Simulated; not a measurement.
# The (110) face of hcp Be (28-atom slab): surface electronic structure, part 3 of 5

Wanted: the bands by layer, the work function or ionisation potential, and valence spectra of the (110) face of hcp Be (28-atom slab).

DFT, PBEsol, plane-wave PAW, default files, scalar-relativistic.

So far, work function, upper face (eV): step 2 (relaxation) 3.98.

## Step 3: Bands by layer (continued)

This run's widths, added to any smearing of the DOS itself: Gaussian 0.1 eV, Lorentzian 0.2 eV plus 0.08 an eV of depth. Table of intensity by binding energy, zero at the Fermi level; values in % of the maximum within 13 eV:

```
binding energy (eV)  21.2 eV  100 eV  600 eV  1486.7 eV  5414.7 eV
               -1.0     2.84    2.52    2.33       2.30       2.27
               -0.5     4.54    3.63    3.20       3.13       3.08
                0.0     19.5    11.2    8.16       7.84       7.66
                0.5     34.2    19.5    14.0       13.4       13.1
                1.0     50.3    30.5    22.7       21.8       21.3
                1.5     74.9    55.5    43.6       41.7       40.5
                2.0     85.2    68.0    55.7       53.5       52.0
                2.5     97.8    86.9    74.2       71.5       69.5
                3.0     90.5    85.2    76.8       74.8       73.1
                3.5     83.1    84.6    78.5       76.7       75.0
                4.0     86.5    96.2    92.3       90.5       88.8
                4.5     82.5    98.8    99.8       98.8       97.6
                5.0     72.9    91.2    96.6       96.6       96.1
                5.5     69.5    90.1    99.1       99.9       99.9
                6.0     63.5    85.4    95.4       96.3       96.4
                6.5     58.0    79.0    90.5       91.8       92.2
                7.0     53.8    74.4    86.5       87.9       88.4
                7.5     48.9    68.1    80.3       81.8       82.4
                8.0     44.2    61.5    73.7       75.3       76.0
                8.5     39.8    55.4    67.3       68.9       69.6
                9.0     34.5    47.6    59.1       60.7       61.4
                9.5     29.1    39.6    50.3       52.0       52.8
               10.0     23.0    30.5    40.1       41.7       42.6
               10.5     16.5    21.4    29.1       30.6       31.4
               11.0     10.3    13.1    18.2       19.2       19.8
               11.5        -    7.39    10.0       10.5       10.8
               12.0        -    4.66    6.09       6.35       6.50
               12.5        -    3.31    4.22       4.38       4.47
```

Maxima picked by a test of local sharpness, so broad peaks and shoulders can be missing; peaks within 0.45 eV of a curve's cut are left out. Valence peaks, by row:

```
photon energy (eV)  binding energy (eV)  height (% of the maximum within 13 eV)  main shell  its share (%)
              21.2                  4.1                                   86.93       Be 2s          62.94
              21.2                  2.4                                     100      Be 2p*          57.47
              21.2                 1.75                                    83.9      Be 2p*           64.5
               100                  5.4                                   90.54       Be 2s          95.98
               100                 4.25                                     100       Be 2s          92.42
               100                 2.95                                    85.6       Be 2s          85.81
               100                 2.45                                   87.64       Be 2s          83.56
               600                 5.45                                   99.26       Be 2s          99.67
               600                  4.6                                     100       Be 2s          99.44
               600                    3                                   76.92       Be 2s          98.57
               600                 2.45                                   74.52       Be 2s          98.22
              1487                 5.45                                     100       Be 2s           99.9
              1487                 4.65                                   99.26       Be 2s          99.84
              1487                    3                                   74.89       Be 2s          99.56
              1487                 2.45                                   71.76       Be 2s          99.45
              5415                 5.45                                     100       Be 2s          99.98
              5415                 4.65                                   98.25       Be 2s          99.96
              5415                    3                                   73.26       Be 2s           99.9
              5415                 2.45                                   69.68       Be 2s          99.87
```

The planar mean, electrostatic potential oscillates, so the rows of the table below give means over windows of 1.15 Å about each position, cut where the curve ends. Its maxima inside the range that stand out by 2 % of the span (Å: eV): 7.6: -7.39, 8.8: -5.64, 10.0: -5.90, 11.0: -6.30, 12.1: -5.85, 13.3: -5.84, 14.4: -5.84, 15.6: -5.84, 16.7: -5.85, 17.9: -6.30, 18.9: -5.90, 20.1: -5.64, 21.2: -7.39. Its minima: 7.2: -8.23, 8.1: -8.51, 9.4: -8.39, 10.5: -8.48, 11.5: -8.55, 12.7: -8.49, 13.9: -8.49, 15.0: -8.49, 16.2: -8.49, 17.3: -8.55, 18.3: -8.48, 19.5: -8.39, 20.8: -8.51, 21.6: -8.23.

From the Fermi level. Table of planar mean, electrostatic potential by z; means over each step:

```
z (Å)  planar mean, electrostatic potential (eV)
 0.57                                       4.02
 1.72                                       4.02
 2.88                                       4.02
 4.02                                       4.00
 5.17                                       3.75
 6.33                                      0.102
 7.47                                      -7.66
 8.62                                      -7.03
 9.77                                      -7.18
10.92                                      -7.47
12.07                                      -7.24
13.22                                      -7.22
14.37                                      -7.22
15.52                                      -7.22
16.67                                      -7.23
17.82                                      -7.47
18.97                                      -7.19
20.12                                      -7.02
21.27                                      -7.83
22.42                                     -0.772
23.57                                       3.67
24.72                                       4.00
25.87                                       4.01
27.02                                       4.02
28.17                                       4.02
```

Sums over each group's atoms; left-over states aren't shared out by site. Site centres, by row:

```
       group  element  shell  occupied states  centre of occupied part (eV)  centre up to the window's top (eV)
     layer 1       Be     2s            2.377                         -4.71                              -3.066
     layer 2       Be     2s            2.594                        -5.731                              -4.615
     layer 3       Be     2s            2.556                        -6.165                              -4.566
      middle       Be     2s            10.14                        -6.175                              -4.657
other layers       Be     2s            17.72                        -5.911                              -4.447
```

Window up to 3.7 eV. Shell moments, by row:

```
element  shell  occupied states an atom  centre of occupied part (eV)  rms width of occupied part (eV)  centre up to the window's top (eV)  rms width up to the window's top (eV)
     Be     2s                    1.264                        -5.911                            2.493                              -4.425                                  3.825
     Be    2p*                   0.7364                        -2.864                            1.714                             -0.3876                                  2.917
```

Recipe: projected DOS times atomic cross section and asymmetry factor (linear light, 0° from the polarisation), occupied states only, Fermi edge at 77 K, a Lorentzian width of 0.2 eV growing by 0.08 eV per eV of binding energy, and a resolution of 0.1 eV. Each atom is damped by exp[−depth/(λ cos θ)], θ = 60° from the normal, λ from the universal curve. Curves are cut 10 eV under the photon energy, above any shell that the free atom's threshold puts out of reach, or at the lower edge of the window: 11.2 eV at 21.2 eV, 13 eV at 100 eV, 13 eV at 600 eV, 13 eV at 1486.7 eV and 13 eV at 5414.7 eV. A star in tables and legends marks shells that hold the states left over by the projection (36.8 % of the filled ones), a stand-in for orbitals that the files don't project on. Matrix elements of the solid and inelastic losses aren't modelled, nor non-dipole terms, which matter above 3 keV.

How the area divides among the shells (%):

```
 shell  21.2 eV  100 eV  600 eV  1486.7 eV  5414.7 eV
 Be 2s     64.9    91.9    99.3       99.8      100.0
Be 2p*     35.1     8.1     0.7        0.2        0.0
```

Regions along c: top from 19.0 to 25.7 Å, middle from 11.7 to 17.2 Å.

States with weight above 0.08 nearest the zero at X of the zone, within the window kept, -8.0 to 3.8 eV (levels that the program groups as degenerate share a row):

```
E (eV)  weight, total  weight, top  weight, middle
 -2.52           2.00         0.57            0.66
 -1.77           2.00         0.57            0.61
 -1.67           2.00         0.48            0.67
 -1.15           2.00         0.46            0.53
  0.36           2.00         0.43            0.58
  0.85           2.00         0.42            0.79
  1.20           2.00         0.43            0.64
  1.36           2.00         0.38            1.08
  1.48           2.00         0.32            0.75
  1.49           2.00         0.49            0.32
```

States with weight above 0.08 nearest the zero at Y of the zone, within the window kept, -8.0 to 3.8 eV (levels that the program groups as degenerate share a row):

```
E (eV)  weight, total  weight, top  weight, middle
 -1.67           2.00         0.48            0.69
 -1.60           2.00         0.41            0.37
 -0.95           2.00         0.56            0.67
 -0.39           2.00         0.47            0.56
 -0.12           2.00         0.53            0.71
  0.76           2.00         0.48            0.65
  0.91           2.00         0.42            0.54
  1.31           2.00         0.21            0.96
  1.36           2.00         0.26            1.02
  1.50           2.00         0.60            0.29
```

States with weight above 0.08 nearest the zero at S of the zone, within the window kept, -8.0 to 3.8 eV (levels that the program groups as degenerate share a row):

```
E (eV)  weight, total  weight, top  weight, middle
 -7.22           4.00         0.27            2.38
 -6.91           4.00         0.75            0.81
 -6.37           4.00         1.06            1.39
 -5.71           4.00         1.04            1.48
 -4.92           4.00         0.77            1.07
 -4.07           4.00         0.43            2.10
 -2.86           4.00         1.62            0.36
  0.90           4.00         1.76            0.22
  2.25           4.00         0.46            2.20
  3.73           4.00         0.86            1.09
```

The largest force component on a free atom is 0.017 eV/Å, so the atoms are at rest for these settings too. The work function differs by 0.04 eV from that of the relaxation's coarser mesh, a measure of the mesh error. At the Fermi level the DOS is 3.15 states/eV a cell.

The run (SCF, states at listed k-points, fields at the nuclei and DOS, PBEsol, Be, 28 atoms, k-mesh 10×10×1, cutoff 420 eV) took 40 s on 4 threads of Arm Neoverse V2, shared host.

(Part 3 of 5 ends here.)

[Logs are printed without paths, hosts, clocks, repeated set-up lines and the standing remarks that a program may print on its own settings, such as how far it seeks lower states.]

[Hosts, paths, dates, database ids (printed as entryN), source tags and the programs' standing remarks are cut or masked in the printed files.]

[Maps of the electrostatic potential energy from the program leave out the sawtooth potential of an applied field or a dipole correction, so their vacuum need not be flat; work functions include it.]
